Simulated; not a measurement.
## ZrO2: deformation potentials from strained cells

Aim: how do the band edges of ZrO2 move and split under small strains? The cell was relaxed beforehand at this level; its volume lies 0.6 % under that of the starting entry.

Main program and level: unnamed code; DFT PBEsol, scalar-relativistic, plane waves, PAW; PAW set soft_1.

This is a report of a sequence of runs, with most program output left out.

## (1) The structure

Symmetry: P4_2/nmc, No. 137, tetragonal system. Conventional cell: a = 3.584 Å, b = 3.584 Å, c = 5.179 Å, α = 90.00°, β = 90.00°, γ = 90.00°. Nearest to Zr lie 8 O at 2.07 to 2.37 Å. Nearest to O lie 4 Zr at 2.07 to 2.37 Å. Farther neighbours and most contacts between anions are not listed.

## (2) Tight relaxation

The runs that follow take small differences, which need a base closer to rest than an ordinary relaxation gives.

input.yaml

```yaml
crystal:
  lattice:
    - [3.5844278477, 0.0, 0.0]
    - [0.0, 3.5844278477, 0.0]
    - [0.0, 0.0, 5.1787548751]
  atoms:
    - { symbol: Zr, position: [0.0, 0.0, 0.0] }
    - { symbol: Zr, position: [0.5, 0.5, 0.5] }
    - { symbol: O, position: [0.0, 0.5, 0.201231547] }
    - { symbol: O, position: [0.0, 0.5, 0.701231547] }
    - { symbol: O, position: [0.5, 0.0, 0.298768453] }
    - { symbol: O, position: [0.5, 0.0, 0.798768453] }
kpoints:
  mp_grid: { grid: [6, 6, 4] }
hamiltonian:
  xc: pbesol
  pseudopotentials: { kind: paw, paw: { folder: soft_1 }, xc_functional: pbe }
scf:
  occupations: { method: fixed }
output:
  forces: true
  stress: true
  eigenvalues: true
  write_density: true
  write_potential: true
  elf: true
  volumetric_format: npy
basis:
  ecutwfc: 600.0
relax:
  adjacent_minimum: "off"
  f_tol: 0.001
  max_steps: 60
  cell: { stress_tol: 0.01 }
```

Launch:

```console
$ dft run input.yaml --threads 8 --pin off --max-ram 16384MiB --backend cpu --events-out ev --progress --plain --runs-dir out
```

The job ended after 5.5 s (8 threads of Arm Neoverse V1, shared host; peak memory 0.54 GiB; 37 s of CPU time).

Little changed from the start: no atom moved by 0.005 Å and no cell edge by 0.1 %.

A gap read on the k-mesh alone can miss the band edges.

This step gave:

```
free energy                         : -10511.4656 eV
pressure                            : 9.09e-4 GPa
energy per atom                     : -1751.9109 eV
volume per atom                     : 11.09 Å³/atom
VBM k                               : 0.1667, 0.1667, 0
CBM k                               : 0, 0, 0
gap on the ground-state mesh        : 4.024 eV
direct gap on the ground-state mesh : 4.123 eV
```

## (3) Curvature at the band edges

Central differences along 13 directions give the curvature at each extremum. Two step lengths are used, which the caption names.

input.yaml

```yaml
crystal:
  lattice:
    - [3.5844375857, 0.0, 0.0]
    - [0.0, 3.5844375857, 0.0]
    - [0.0, 0.0, 5.1784108663]
  atoms:
    - { symbol: Zr, position: [0.0, 0.0, 0.0] }
    - { symbol: Zr, position: [0.5, 0.5, 0.5] }
    - { symbol: O, position: [0.0, 0.5, 0.2012147424] }
    - { symbol: O, position: [0.0, 0.5, 0.7012147424] }
    - { symbol: O, position: [0.5, 0.0, 0.2987852576] }
    - { symbol: O, position: [0.5, 0.0, 0.7987852576] }
kpoints:
  mp_grid: { grid: [6, 6, 4] }
hamiltonian:
  xc: pbesol
  pseudopotentials: { kind: paw, paw: { folder: soft_1 }, xc_functional: pbe }
scf:
  occupations: { method: gaussian, width: 0.01 }
  n_extra_bands: 12
output:
  eigenvalues: true
  eigenstates:
    kpoints:
      - [0.0, 0.0, 0.0]
      - [0.004563848, 0.0, 0.0]
      - [0.0, 0.004563848, 0.0]
      - [0.0, 0.0, 0.006593357]
      - [0.003227128, 0.003227128, 0.0]
      - [0.003227128, -0.003227128, 0.0]
      - [0.003227128, 0.0, 0.004662208]
      - [0.003227128, 0.0, -0.004662208]
      [... 204 more points cut here ...]
basis:
  ecutwfc: 600.0
checkpoint:
  read: start.run
  write: ck
  compress: false
  write_wavefunctions: false
  write_every: 100000
```

It took 5.8 s on 8 threads; peak memory 0.69 GiB; 42 s of CPU time.

Numbers from this step:

* gap: 4.004 eV
* least direct gap at the extrema: 4.123 eV

Principal masses from central differences at 0.008 and 0.03 1/Å; none where several bands meet, where no mass tensor could be fitted or where the gap at the point is too small for a parabola. Band extrema:

```
      band     point      k1      k2    k3  valleys in the zone  degeneracy  E - E_VBM (eV)  direct gap there (eV)  m1 (m_e)  m2 (m_e)  m3 (m_e)  DOS mass of one valley (m_e)  conductivity mass (m_e)  non-parabolicity (1/eV)
conduction         Γ       0       0     0                    1           1           4.004                  4.123     0.573     0.573      2.15                          0.89                    0.758                        -
conduction         X       0    -0.5     0                    2           2           4.428                   4.55         -         -         -                             -                        -                        -
   valence  Γ-M 0.43  0.2163  0.2163     0                    4           1               0                  4.804      0.69       2.3      14.1                          2.82                     1.54                        -
   valence         Z       0       0  -0.5                    1           2         -0.0305                  4.613         -         -         -                             -                        -                        -
```

The refined gap is 4.004 eV, 20 meV under the value on the ground-state mesh, which misses an extremum.

## (4) Strained cell: uniform, +0.5 %

Uniform scaling of the cell gives the volume potentials and the stiffness against it.

The cell differs from the one that the last finished run ended in (a 3.584 → 3.602 Å, b 3.584 → 3.602 Å, c 5.178 → 5.204 Å).

input.yaml

```yaml
crystal:
  lattice:
    - [3.6023597737, 0.0, 0.0]
    - [0.0, 3.6023597737, 0.0]
    - [0.0, 0.0, 5.2043029206]
  atoms:
    - { symbol: Zr, position: [0.0, 0.0, 0.0] }
    - { symbol: Zr, position: [0.5, 0.5, 0.5] }
    - { symbol: O, position: [0.0, 0.5, 0.2012147424] }
    - { symbol: O, position: [0.0, 0.5, 0.7012147424] }
    - { symbol: O, position: [0.5, 0.0, 0.2987852576] }
    - { symbol: O, position: [0.5, 0.0, 0.7987852576] }
kpoints:
  mp_grid: { grid: [4, 4, 4] }
hamiltonian:
  xc: pbesol
  pseudopotentials: { kind: paw, paw: { folder: soft_1 }, xc_functional: pbe }
scf:
  occupations: { method: gaussian, width: 0.01 }
  n_extra_bands: 9
output:
  forces: true
  stress: true
  eigenvalues: true
  eigenstates:
    kpoints:
      - [0.0, 0.0, 0.0]
      - [0.0, 0.5, 0.0]
      - [0.5, 0.0, 0.0]
      - [-0.21627841, -0.21627841, 0.0]
      - [-0.21627841, 0.21627841, 0.0]
  write_potential: true
  volumetric_format: npy
basis:
  ecutwfc: 600.0
relax:
  adjacent_minimum: "off"
  f_tol: 0.002
  max_steps: 30
```

Wall time 3.4 s (8 threads); peak memory 0.51 GiB; 22 s of CPU time.

The steps of the relaxation:

```
step  energy less that of the first step (eV)  largest force component (eV/Å)
   1                                   0.0000                          0.0740
   2                                  -0.0013                          0.0508
   3                                  -0.0024                          0.0028
   4                                  -0.0024                          0.0019
```

The run keeps the 16 symmetry operations that it works with, so distortions that break them were not tested.

The atoms that moved most (Å):

```
atom     dx     dy      dz  length
  O4  0.000  0.000  -0.016   0.016
  O3  0.000  0.000  -0.016   0.016
  O5  0.000  0.000   0.016   0.016
  O6  0.000  0.000   0.016   0.016
```

Final coordinates:

```xyz
6
Lattice="3.6024 0.0000 0.0000 0.0000 3.6024 0.0000 0.0000 0.0000 5.2043" Properties=species:S:1:pos:R:3 pbc="T T T"
Zr    0.0000    0.0000    0.0000
Zr    1.8012    1.8012    2.6022
O     0.0000    1.8012    1.0314
O     0.0000    1.8012    3.6336
O     1.8012    0.0000    1.5707
O     1.8012    0.0000    4.1729
```

From the run's Fermi level; bands 1 to 24 are filled. Levels at the listed points:

```
     k1       k2  k3  band 22 (eV)  band 23 (eV)  band 24 (eV)  band 25 (eV)  band 26 (eV)  band 27 (eV)
      0        0   0        -2.117        -2.117        -2.111         1.983         2.501         3.225
      0      0.5   0        -3.429        -2.099        -2.099         2.396         2.396         3.372
    0.5        0   0        -3.429        -2.099        -2.099         2.396         2.396         3.372
-0.2163  -0.2163   0        -2.342        -2.163        -1.973         2.809          2.98         3.084
-0.2163   0.2163   0        -2.342        -2.163        -1.973         2.809          2.98         3.084
```

The pressure is -2.83 GPa.

From the first step to the last the energy fell by 0.002 eV, and the largest move was 0.016 Å (O3 and 3 other atoms alike).

## (5) Strained cell: uniform, -0.5 %

The same strain reversed: the difference of the two runs gives the linear term.

The cell differs from the one that the last finished run ended in (a 3.602 → 3.567 Å, b 3.602 → 3.567 Å, c 5.204 → 5.153 Å).

Changes to input.yaml since step 4:

```diff
@@ -2,5 +2,5 @@
   lattice:
-    - [3.6023597737, 0.0, 0.0]
-    - [0.0, 3.6023597737, 0.0]
-    - [0.0, 0.0, 5.2043029206]
+    - [3.5665153978, 0.0, 0.0]
+    - [0.0, 3.5665153978, 0.0]
+    - [0.0, 0.0, 5.1525188119]
   atoms:
```

Run time: 3.3 s. Hardware: 8 threads; peak memory 0.5 GiB.

Step by step:

```
step  energy less that of the first step (eV)  largest force component (eV/Å)
   1                                   0.0000                          0.0755
   2                                  -0.0012                          0.0513
   3                                  -0.0023                          0.0029
   4                                  -0.0023                          0.0001
```

The run keeps the 16 symmetry operations that it works with, so distortions that break them were not tested.

The atoms that moved most (Å):

```
atom     dx     dy      dz  length
  O4  0.000  0.000   0.016   0.016
  O3  0.000  0.000   0.016   0.016
  O6  0.000  0.000  -0.016   0.016
  O5  0.000  0.000  -0.016   0.016
```

The relaxed structure:

```cif
data_structure
_symmetry_space_group_name_H-M 'P 1'
_symmetry_Int_Tables_number 1
_cell_length_a 3.5665
_cell_length_b 3.5665
_cell_length_c 5.1525
_cell_angle_alpha 90.000
_cell_angle_beta 90.000
_cell_angle_gamma 90.000
_cell_volume 65.54
loop_
_atom_site_label
_atom_site_type_symbol
_atom_site_fract_x
_atom_site_fract_y
_atom_site_fract_z
_atom_site_occupancy
Zr1 Zr 0.00000 0.00000 0.00000 1
Zr2 Zr 0.50000 0.50000 0.50000 1
O3 O 0.00000 0.50000 0.20429 1
O4 O 0.00000 0.50000 0.70429 1
O5 O 0.50000 0.00000 0.29571 1
O6 O 0.50000 0.00000 0.79571 1
```

From the run's Fermi level; bands 1 to 24 are filled. Levels at the listed points:

```
     k1       k2  k3  band 22 (eV)  band 23 (eV)  band 24 (eV)  band 25 (eV)  band 26 (eV)  band 27 (eV)
      0        0   0        -2.159        -2.127        -2.127         2.018          2.51         3.107
      0      0.5   0          -3.5        -2.151        -2.151         2.453         2.453         3.436
    0.5        0   0          -3.5        -2.151        -2.151         2.453         2.453         3.436
-0.2163  -0.2163   0        -2.275        -2.152        -2.033         2.788         3.053         3.089
-0.2163   0.2163   0        -2.275        -2.152        -2.033         2.788         3.053         3.089
```

The pressure is 3.06 GPa.

From the first step to the last the energy fell by 0.002 eV, and the largest move was 0.016 Å (O4 and 3 other atoms alike).

## (6) Strained cell: along x, +0.5 %

A stretch along x gives the potentials and stresses for that axis.

The cell differs from the one that the last finished run ended in (a 3.567 → 3.602 Å, b 3.567 → 3.584 Å, c 5.153 → 5.178 Å).

Changes to input.yaml since step 5:

```diff
@@ -2,5 +2,5 @@
   lattice:
-    - [3.5665153978, 0.0, 0.0]
-    - [0.0, 3.5665153978, 0.0]
-    - [0.0, 0.0, 5.1525188119]
+    - [3.6023597737, 0.0, 0.0]
+    - [0.0, 3.5844375857, 0.0]
+    - [0.0, 0.0, 5.1784108663]
   atoms:
```

Elapsed: 4.3 s, on 8 threads; peak memory 0.53 GiB.

Relaxation path:

```
step  energy less that of the first step (eV)  largest force component (eV/Å)
   1                                   0.0000                          0.0852
   2                                  -0.0003                          0.0306
   3                                  -0.0003                          0.0122
   4                                  -0.0004                          0.0003
```

The run keeps the 8 symmetry operations that it works with, so distortions that break them were not tested.

The relaxed structure:

```xyz
6
Lattice="3.6024 0.0000 0.0000 0.0000 3.5844 0.0000 0.0000 0.0000 5.1784" Properties=species:S:1:pos:R:3 pbc="T T T"
Zr    0.0000    0.0000   -0.0018
Zr    1.8012    1.7922    2.5910
O     0.0000    1.7922    1.0393
O     0.0000    1.7922    3.6261
O     1.8012    0.0000    1.5499
O     1.8012    0.0000    4.1415
```

From the run's Fermi level; bands 1 to 24 are filled. Levels at the listed points:

```
     k1       k2  k3  band 22 (eV)  band 23 (eV)  band 24 (eV)  band 25 (eV)  band 26 (eV)  band 27 (eV)
      0        0   0        -2.131        -2.113        -2.103         1.987         2.506         3.217
      0      0.5   0        -3.439        -2.107        -2.107         2.425         2.425         3.388
    0.5        0   0        -3.452        -2.088        -2.088         2.392         2.392         3.401
-0.2163  -0.2163   0        -2.299        -2.161        -1.974         2.804         3.002         3.083
-0.2163   0.2163   0        -2.299        -2.161        -1.974         2.804         3.002         3.083
```

First to last step the energy falls by 0.000 eV; the largest move, 0.005 Å, is that of O6 and 1 other atom alike.

## (7) Strained cell: along x, -0.5 %

The cell differs from the one that the last finished run ended in (a 3.602 → 3.567 Å).

Changes to input.yaml since step 6:

```diff
@@ -2,3 +2,3 @@
   lattice:
-    - [3.6023597737, 0.0, 0.0]
+    - [3.5665153978, 0.0, 0.0]
     - [0.0, 3.5844375857, 0.0]
```

Run time: 4.2 s. Hardware: 8 threads; peak memory 0.53 GiB.

Hardly anything moved in the relaxation; the energy changed by under 0.2 meV an atom.

From the run's Fermi level; bands 1 to 24 are filled. Levels at the listed points:

```
     k1       k2  k3  band 22 (eV)  band 23 (eV)  band 24 (eV)  band 25 (eV)  band 26 (eV)  band 27 (eV)
      0        0   0        -2.162        -2.127        -2.109          2.02         2.511          3.18
      0      0.5   0        -3.484        -2.138        -2.138         2.428         2.428         3.425
    0.5        0   0        -3.471        -2.158        -2.158         2.464         2.464          3.41
-0.2163  -0.2163   0        -2.315        -2.151        -2.027         2.802         3.036         3.094
-0.2163   0.2163   0        -2.315        -2.151        -2.027         2.802         3.036         3.094
```

## (8) Strained cell: along z, +0.5 %

A stretch along z gives the potentials and stresses for that axis.

The cell differs from the one that the last finished run ended in (a 3.567 → 3.584 Å, c 5.178 → 5.204 Å).

Changes to input.yaml since step 7:

```diff
@@ -2,5 +2,5 @@
   lattice:
-    - [3.5665153978, 0.0, 0.0]
+    - [3.5844375857, 0.0, 0.0]
     - [0.0, 3.5844375857, 0.0]
-    - [0.0, 0.0, 5.1784108663]
+    - [0.0, 0.0, 5.2043029206]
   atoms:
```

Run time: 3.5 s. Hardware: 8 threads; peak memory 0.5 GiB; 21 s of CPU time.

From the run's Fermi level; bands 1 to 24 are filled. Levels at the listed points:

```
     k1       k2  k3  band 22 (eV)  band 23 (eV)  band 24 (eV)  band 25 (eV)  band 26 (eV)  band 27 (eV)
      0        0   0        -2.163        -2.108        -2.108         2.023         2.514         3.252
      0      0.5   0        -3.454        -2.142        -2.142         2.439         2.439         3.402
    0.5        0   0        -3.454        -2.142        -2.142         2.439         2.439         3.402
-0.2163  -0.2163   0        -2.354        -2.149        -2.019         2.817          3.02         3.101
-0.2163   0.2163   0        -2.354        -2.149        -2.019         2.817          3.02         3.101
```

(Continued in part 2 of 2.)

[Launcher and loader lines and one remark on files are left out of these logs.]

[Logs are printed without paths, hosts, clocks, repeated set-up lines and the standing remarks that a program may print on its own settings, such as how far it seeks lower states.]

[Hosts, paths, dates, database ids (printed as entryN), source tags and the programs' standing remarks are cut or masked in the printed files.]
